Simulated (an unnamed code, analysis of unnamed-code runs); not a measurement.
# Calculated records

**Moving an added electron between V sites in VPO4 (Cmcm)**

The cell holds 96 atoms: 16 V, 16 P and 64 O. Cell: a = 11.345 Å, b = 11.345 Å, c = 11.345 Å, α = 125.1°, β = 93.1°, γ = 111.8°. It derives from VPO4 (space group Cmcm). Nearest the centre at fractional (0.375, 0.625, 0.750): O36 at 1.39 Å, O59 at 1.39 Å, V6 at 1.58 Å, V12 at 1.59 Å, O70 at 2.30 Å, O84 at 2.45 Å, O76 at 2.70 Å, O89 at 2.76 Å. The cell carries charge −1.

- method: plane-wave PAW DFT, PBEsol+U; relaxation of all atoms of a supercell at fixed charge in a uniform background; PAW set soft_1 (and 3 further levels or steps)
- program: the unnamed code and analysis of the unnamed code runs 0.2.0
- settings of one run: cutoff 420 eV, 1×1×1 k-mesh, smearing width 0.01 eV, sites (5, 11), host order ferromagnetic, high spin, PAW set soft 1, cell from the host's, relaxed in a run of its own, Hubbard terms V d U_eff 4.5 eV
- cost: 14 runs, 17 min in all on 8 threads of Arm Neoverse V2, shared host (the runs of this entry)
- notes: The cell carries charge −1 in a uniform background. The run is spin-polarised, with a total moment of 33.00 μB a cell (absolute 35.64). One k-point samples the zone, so gaps and level spacings can miss the band edges. A straight line need not be the lowest path, so the true barrier at this U can be lower, or higher if the ends can still break their symmetry. The magnetic order was assumed and need not be the ground state. The total moment is locked, so a carrier of the other spin direction was not tried.
- barrier forward: 0.26 eV
- barrier backward: 0.26 eV
- distance of the two sites without the carrier: 3.18 Å
- carrier at the midpoint: shared

On this line the electron must cross 0.26 eV to hop 3.18 Å; both ends have the same energy within 0.005 eV. At the midpoint the lowest state found shares the carrier between both sites, and no finished start kept it on one. That fits an adiabatic hop but does not prove it, since self-interaction left by this U favours sharing too.

[Hosts, paths, dates, database ids (printed as entryN), source tags and the programs' standing remarks are cut or masked in the printed files.]
